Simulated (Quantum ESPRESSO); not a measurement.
# Si: band edges, effective masses and transport

Aim: where do the bands of Si have their extrema, how heavy are electrons and holes, and what Seebeck coefficient follows?

Calculated with Quantum ESPRESSO 7.5; DFT PBEsol, scalar-relativistic, plane waves, GBRV ultrasoft pseudopotentials.

The experiments to compare with:

“Enhanced near-infrared absorber: two-step fabricated structured black silicon and its device application” (2018, pmc:6179974) reports for Si, diamond cubic, by absorptance spectroscopy with Tauc analysis (unstructured n-type silicon wafer, reference for black silicon, 300 K): band gap (indirect optical gap from Tauc plot of Kubelka-Munk function) 1.12 eV [Extrapolated Tauc tangent of Kubelka-Munk function at room temperature; phonon-assisted …].

## Step 1: Starting point

It takes space group Fd-3m (No. 227, cubic). The conventional cell has a = 5.431 Å, b = 5.431 Å, c = 5.431 Å, α = 90.00°, β = 90.00°, γ = 90.00°. Nearest to Si lie 4 Si at 2.35 Å.

As a file:

```cif
data_structure
_symmetry_space_group_name_H-M 'P 1'
_symmetry_Int_Tables_number 1
_cell_length_a 3.8403
_cell_length_b 3.8403
_cell_length_c 3.8403
_cell_angle_alpha 60.000
_cell_angle_beta 60.000
_cell_angle_gamma 60.000
_cell_volume 40.05
loop_
_atom_site_label
_atom_site_type_symbol
_atom_site_fract_x
_atom_site_fract_y
_atom_site_fract_z
_atom_site_occupancy
Si1 Si 0.00000 0.00000 0.00000 1
Si2 Si 0.25000 0.25000 0.25000 1
```

## Step 2: A first look on a coarse mesh

A coarse mesh with broad smearing shows cheaply whether there is a gap and how far the cell is from rest. The later settings follow from it.

probe.in reads:

```
 &control
    calculation='scf',
    prefix='x',
    outdir='./tmp',
    pseudo_dir='./pseudo',
    tprnfor=.true.,
    tstress=.true.,
    verbosity='high',
 /
 &system
    ibrav=0,
    nat=2,
    ntyp=1,
    ecutwfc=40.0,
    ecutrho=240.0,
    occupations='smearing',
    smearing='gaussian',
    degauss=0.01,
 /
 &electrons
    conv_thr=1.0d-07,
    mixing_beta=0.7,
    electron_maxstep=100,
 /
ATOMIC_SPECIES
 Si     28.0850  Si.upf
CELL_PARAMETERS angstrom
     0.000000000    2.715500000    2.715500000
     2.715500000    0.000000000    2.715500000
     2.715500000    2.715500000    0.000000000
ATOMIC_POSITIONS crystal
 Si     0.000000000   0.000000000   0.000000000
 Si     0.250000000   0.250000000   0.250000000
K_POINTS automatic
 6 6 6 0 0 0
```

Launch:

```console
$ OMP_NUM_THREADS=1 mpirun -n 4 pw.x -nk 4 -in probe.in > probe.out
```

Log:

```text
Program PWSCF v.7.5

     This program is part of the open-source Quantum ESPRESSO suite
     for quantum simulation of materials; please cite
         "P. Giannozzi et al., J. Phys.:Condens. Matter 21 395502 (2009);
         "P. Giannozzi et al., J. Phys.:Condens. Matter 29 465901 (2017);
         "P. Giannozzi et al., J. Chem. Phys. 152 154105 (2020);
     in publications or presentations arising from this work. More details at

     Message from routine setup:
     using ibrav=0 with symmetry is DISCOURAGED, use correct ibrav instead

     G-vector sticks info
     --------------------
     sticks:   dense  smooth     PW     G-vecs:    dense   smooth      PW
     Sum         859     583    187                16889     9257    1639

     Using Slab Decomposition

     bravais-lattice index     =            0
     lattice parameter (alat)  =       7.2571  a.u.
     unit-cell volume          =     270.2564 (a.u.)^3
     number of atoms/cell      =            2
     number of atomic types    =            1
     number of electrons       =         8.00
     number of Kohn-Sham states=            8
     kinetic-energy cutoff     =      40.0000  Ry
     charge density cutoff     =     240.0000  Ry
     scf convergence threshold =      1.0E-07
     mixing beta               =       0.7000
     number of iterations used =            8  plain     mixing
     Exchange-correlation= SLA  PW   PSX  PSC
                           (   1   4  10   8   0   0   0)

     celldm(1)=   7.257109  celldm(2)=   0.000000  celldm(3)=   0.000000
     celldm(4)=   0.000000  celldm(5)=   0.000000  celldm(6)=   0.000000

     crystal axes: (cart. coord. in units of alat)
               a(1) = (   0.000000   0.707107   0.707107 )
               a(2) = (   0.707107   0.000000   0.707107 )
               a(3) = (   0.707107   0.707107   0.000000 )

     reciprocal axes: (cart. coord. in units 2 pi/alat)
               b(1) = ( -0.707107  0.707107  0.707107 )
               b(2) = (  0.707107 -0.707107  0.707107 )
               b(3) = (  0.707107  0.707107 -0.707107 )

     PseudoPot. # 1 for Si read from file:
     ./pseudo/Si.upf
     Pseudo is Ultrasoft + core correction, Zval =  4.0
     Using radial grid of  899 points,  6 beta functions with:
                l(1) =   0
                l(2) =   0
                l(3) =   1
                l(4) =   1
                l(5) =   2
                l(6) =   2
     Q(r) pseudized with  8 coefficients,  rinner =    0.900   0.900   0.900
                                                       0.900   0.900

     atomic species   valence    mass     pseudopotential
     Si                4.00    28.08500     Si( 1.00)

     48 Sym. Ops., with inversion, found (24 have fractional translation)

                                    s                        frac. trans.

      isym =  1     identity

 cryst.   s( 1) = (     1          0          0      )
                  (     0          1          0      )
                  (     0          0          1      )

 cart.    s( 1) = (  1.0000000 -0.0000000  0.0000000 )
                  ( -0.0000000  1.0000000  0.0000000 )
                  ( -0.0000000  0.0000000  1.0000000 )

      isym =  2     180 deg rotation - cart. axis [0,0,1]

 cryst.   s( 2) = (     0          1         -1      )
                  (     1          0         -1      )
                  (     0          0         -1      )

 cart.    s( 2) = ( -1.0000000  0.0000000  0.0000000 )
                  (  0.0000000 -1.0000000  0.0000000 )
                  (  0.0000000 -0.0000000  1.0000000 )

      isym =  3     180 deg rotation - cart. axis [0,1,0]

 cryst.   s( 3) = (     0         -1          1      )
                  (     0         -1          0      )
                  (     1         -1          0      )

 cart.    s( 3) = ( -1.0000000 -0.0000000 -0.0000000 )
                  (  0.0000000  1.0000000 -0.0000000 )
                  (  0.0000000  0.0000000 -1.0000000 )

      isym =  4     180 deg rotation - cart. axis [1,0,0]

 cryst.   s( 4) = (    -1          0          0      )
                  (    -1          0          1      )
                  (    -1          1          0      )

 cart.    s( 4) = (  1.0000000  0.0000000 -0.0000000 )
                  ( -0.0000000 -1.0000000 -0.0000000 )
                  ( -0.0000000 -0.0000000 -1.0000000 )

      isym =  5     180 deg rotation - cart. axis [1,1,0]

 cryst.   s( 5) = (    -1          0          1      )    f =( -0.2500000 )
                  (     0         -1          1      )       ( -0.2500000 )
                  (     0          0          1      )       ( -0.2500000 )

 cart.    s( 5) = ( -0.0000000  1.0000000 -0.0000000 )    f =( -0.3535534 )
                  (  1.0000000 -0.0000000 -0.0000000 )       ( -0.3535534 )
                  (  0.0000000 -0.0000000 -1.0000000 )       ( -0.3535534 )

      isym =  6     180 deg rotation - cart. axis [1,-1,0]

 cryst.   s( 6) = (     0         -1          0      )    f =( -0.2500000 )
                  (    -1          0          0      )       ( -0.2500000 )
                  (     0          0         -1      )       ( -0.2500000 )

 cart.    s( 6) = (  0.0000000 -1.0000000 -0.0000000 )    f =( -0.3535534 )
                  ( -1.0000000  0.0000000 -0.0000000 )       ( -0.3535534 )
                  ( -0.0000000  0.0000000 -1.0000000 )       ( -0.3535534 )

      isym =  7      90 deg rotation - cart. axis [0,0,-1]

 cryst.   s( 7) = (     0          1          0      )    f =( -0.2500000 )
                  (     0          1         -1      )       ( -0.2500000 )
                  (    -1          1          0      )       ( -0.2500000 )

 cart.    s( 7) = (  0.0000000  1.0000000  0.0000000 )    f =( -0.3535534 )
                  ( -1.0000000 -0.0000000  0.0000000 )       ( -0.3535534 )
                  ( -0.0000000 -0.0000000  1.0000000 )       ( -0.3535534 )

      isym =  8      90 deg rotation - cart. axis [0,0,1]

 cryst.   s( 8) = (     1          0         -1      )    f =( -0.2500000 )
                  (     1          0          0      )       ( -0.2500000 )
                  (     1         -1          0      )       ( -0.2500000 )

 cart.    s( 8) = ( -0.0000000 -1.0000000  0.0000000 )    f =( -0.3535534 )
                  (  1.0000000  0.0000000  0.0000000 )       ( -0.3535534 )
                  (  0.0000000  0.0000000  1.0000000 )       ( -0.3535534 )

      isym =  9     180 deg rotation - cart. axis [1,0,1]

 cryst.   s( 9) = (    -1          1          0      )    f =( -0.2500000 )
[...]
occupation numbers
     1.0000   0.9984   0.9984   0.9984   0.0000   0.0000   0.0000   0.0000

          k = 0.1179 0.1179-0.1179 (  1167 PWs)   bands (ev):

    -5.4721   3.7538   5.6987   5.6987   8.4405   9.3227   9.3227  11.5466

     occupation numbers
     1.0000   1.0000   1.0000   1.0000   0.0000   0.0000   0.0000   0.0000

          k = 0.2357 0.2357-0.2357 (  1149 PWs)   bands (ev):

    -4.4516   0.7874   5.1471   5.1471   7.8430   9.6061   9.6061  13.8605

     occupation numbers
     1.0000   1.0000   1.0000   1.0000   0.0000   0.0000   0.0000   0.0000

          k =-0.3536-0.3536 0.3536 (  1158 PWs)   bands (ev):

    -3.4863  -0.8608   4.9492   4.9492   7.6164   9.4314   9.4314  13.6699

     occupation numbers
     1.0000   1.0000   1.0000   1.0000   0.0000   0.0000   0.0000   0.0000

          k = 0.2357 0.0000-0.0000 (  1162 PWs)   bands (ev):

    -5.3489   4.1107   4.9462   4.9462   7.7797  10.3764  10.4651  10.4651

     occupation numbers
     1.0000   1.0000   1.0000   1.0000   0.0000   0.0000   0.0000   0.0000

          k = 0.3536 0.1179-0.1179 (  1151 PWs)   bands (ev):

    -4.5303   1.6996   4.1360   4.3910   8.0368  10.1456  10.6111  11.1876

     occupation numbers
     1.0000   1.0000   1.0000   1.0000   0.0000   0.0000   0.0000   0.0000

          k =-0.2357-0.4714 0.4714 (  1153 PWs)   bands (ev):

    -3.3292  -0.4856   3.3454   4.3632   8.1074  10.2050  10.7220  12.4973

     occupation numbers
     1.0000   1.0000   1.0000   1.0000   0.0000   0.0000   0.0000   0.0000

          k =-0.1179-0.3536 0.3536 (  1156 PWs)   bands (ev):

    -3.7182   0.1191   3.0699   4.8477   8.5290  10.2034  10.3293  13.3569

     occupation numbers
     1.0000   1.0000   1.0000   1.0000   0.0000   0.0000   0.0000   0.0000

          k = 0.0000-0.2357 0.2357 (  1147 PWs)   bands (ev):

[...]
occupation numbers
[...]
k = 0.4714 0.0000-0.0000 (  1150 PWs)   bands (ev):

[...]
occupation numbers
[...]
k =-0.1179-0.5893 0.5893 (  1149 PWs)   bands (ev):

[...]
occupation numbers
[...]
k =-0.0000-0.4714 0.4714 (  1141 PWs)   bands (ev):

[...]
occupation numbers
[...]
k =-0.7071 0.0000 0.0000 (  1162 PWs)   bands (ev):

    -1.6762  -1.6762   3.2787   3.2787   6.7483   6.7483  16.2054  16.2054

     occupation numbers
     1.0000   1.0000   1.0000   1.0000   0.0006   0.0006   0.0000   0.0000

          k =-0.2357-0.4714 0.7071 (  1151 PWs)   bands (ev):

    -3.5356   0.5006   2.5362   3.8297   8.9315   9.7689  10.3321  13.1742

     occupation numbers
     1.0000   1.0000   1.0000   1.0000   0.0000   0.0000   0.0000   0.0000

          k =-0.1179-0.3536 0.5893 (  1152 PWs)   bands (ev):

    -2.5420  -0.7076   2.0931   3.3553   9.4179   9.6440  12.1758  12.6087

     occupation numbers
     1.0000   1.0000   1.0000   1.0000   0.0000   0.0000   0.0000   0.0000

          k =-0.7071 0.2357 0.0000 (  1154 PWs)   bands (ev):

    -1.5522  -1.5522   2.4598   2.4598   8.8135   8.8135  12.8535  12.8535

     occupation numbers
     1.0000   1.0000   1.0000   1.0000   0.0000   0.0000   0.0000   0.0000

     the Fermi energy is     6.4372 ev

!    total energy              =     -19.11811408 Ry
     estimated scf accuracy    <          6.4E-09 Ry
     smearing contrib. (-TS)   =      -0.00000218 Ry
     internal energy E=F+TS    =     -19.11811190 Ry

     The total energy is F=E-TS. E is the sum of the following terms:
     one-electron contribution =       5.10760300 Ry
     hartree contribution      =       1.09917292 Ry
     xc contribution           =      -8.52903724 Ry
     ewald contribution        =     -16.79585058 Ry

     convergence has been achieved in   5 iterations

     Forces acting on atoms (cartesian axes, Ry/au):

     atom    1 type  1   force =     0.00000000   -0.00000000    0.00000000
     atom    2 type  1   force =    -0.00000000    0.00000000   -0.00000000
     The non-local contrib.  to forces
     atom    1 type  1   force =     0.00000000   -0.00000000   -0.00000000
     atom    2 type  1   force =     0.00000000    0.00000000   -0.00000000
     The ionic contribution  to forces
     atom    1 type  1   force =     0.00000000    0.00000000    0.00000000
     atom    2 type  1   force =     0.00000000   -0.00000000    0.00000000
     The local contribution  to forces
     atom    1 type  1   force =     0.00000000    0.00000000    0.00000000
     atom    2 type  1   force =     0.00000000   -0.00000000    0.00000000
     The core correction contribution to forces
     atom    1 type  1   force =    -0.00000000   -0.00000000   -0.00000000
     atom    2 type  1   force =    -0.00000000    0.00000000   -0.00000000
     The Hubbard contrib.    to forces
     atom    1 type  1   force =     0.00000000    0.00000000    0.00000000
     atom    2 type  1   force =     0.00000000    0.00000000    0.00000000
     The SCF correction term to forces
     atom    1 type  1   force =    -0.00000000   -0.00000000   -0.00000000
     atom    2 type  1   force =     0.00000000   -0.00000000    0.00000000

     Total force =     0.000000     Total SCF correction =     0.000000

     Computing stress (Cartesian axis) and pressure

          total   stress  (Ry/bohr**3)                   (kbar)     P=        1.32
   0.00000897   0.00000000  -0.00000000            1.32        0.00       -0.00
   0.00000000   0.00000897   0.00000000            0.00        1.32        0.00
   0.00000000  -0.00000000   0.00000897            0.00       -0.00        1.32

     kinetic stress (kbar)   2193.30      0.00      0.00
                                0.00   2193.30      0.00
                                0.00      0.00   2193.30

     local   stress (kbar)   -288.74      0.00      0.00
                                0.00   -288.74      0.00
                                0.00      0.00   -288.74

     nonloc. stress (kbar)   1939.71     -0.00     -0.00
                               -0.00   1939.71     -0.00
                               -0.00     -0.00   1939.71

     hartree stress (kbar)    199.43      0.00      0.00
                                0.00    199.43     -0.00
                                0.00     -0.00    199.43

     exc-cor stress (kbar)    993.65      0.00     -0.00
                                0.00    993.65     -0.00
                               -0.00     -0.00    993.65

     corecor stress (kbar)  -1988.62     -0.00      0.00
                               -0.00  -1988.62      0.00
                                0.00      0.00  -1988.62

     ewald   stress (kbar)  -3047.42     -0.00     -0.00
                               -0.00  -3047.42      0.00
                               -0.00      0.00  -3047.42

     hubbard stress (kbar)      0.00      0.00      0.00
                                0.00      0.00      0.00
                                0.00      0.00      0.00

     DFT-D   stress (kbar)      0.00      0.00      0.00
[...]
XDM     stress (kbar)      0.00      0.00      0.00
[...]
dft-nl  stress (kbar)      0.00      0.00      0.00
                                0.00      0.00      0.00
                                0.00      0.00      0.00

     TS-vdW  stress (kbar)      0.00      0.00      0.00
                                0.00      0.00      0.00
                                0.00      0.00      0.00

     MDB     stress (kbar)      0.00      0.00      0.00
                                0.00      0.00      0.00
                                0.00      0.00      0.00

     3D-RISM stress (kbar)      0.00      0.00      0.00
                                0.00      0.00      0.00
                                0.00      0.00      0.00

     Writing all to output data dir ./tmp/x.save/ :
     XML data file, charge density, pseudopotentials, collected wavefunctions

   JOB DONE.
```

It took 2.2 s on 4 MPI ranks of Arm Neoverse N1, shared host; peak memory 0.08 GiB.

Numbers from this step:

* free energy: -260.1152 eV
* energy per atom: -130.0576 eV
* volume per atom: 20.02 Å³
* pressure: 0.132 GPa
* gap on the ground-state mesh: 0.5940 eV

The cell starts near rest (0.1 GPa), and the mesh shows a gap of 0.59 eV.

[end of part 1 of 5]

[Launcher and loader lines and one remark on files are left out of these logs.]

[Logs are printed without paths, hosts, clocks, repeated set-up lines and the standing remarks that a program may print on its own settings, such as how far it seeks lower states.]

[Hosts, paths, dates, database ids (printed as entryN), source tags and the programs' standing remarks are cut or masked in the printed files.]
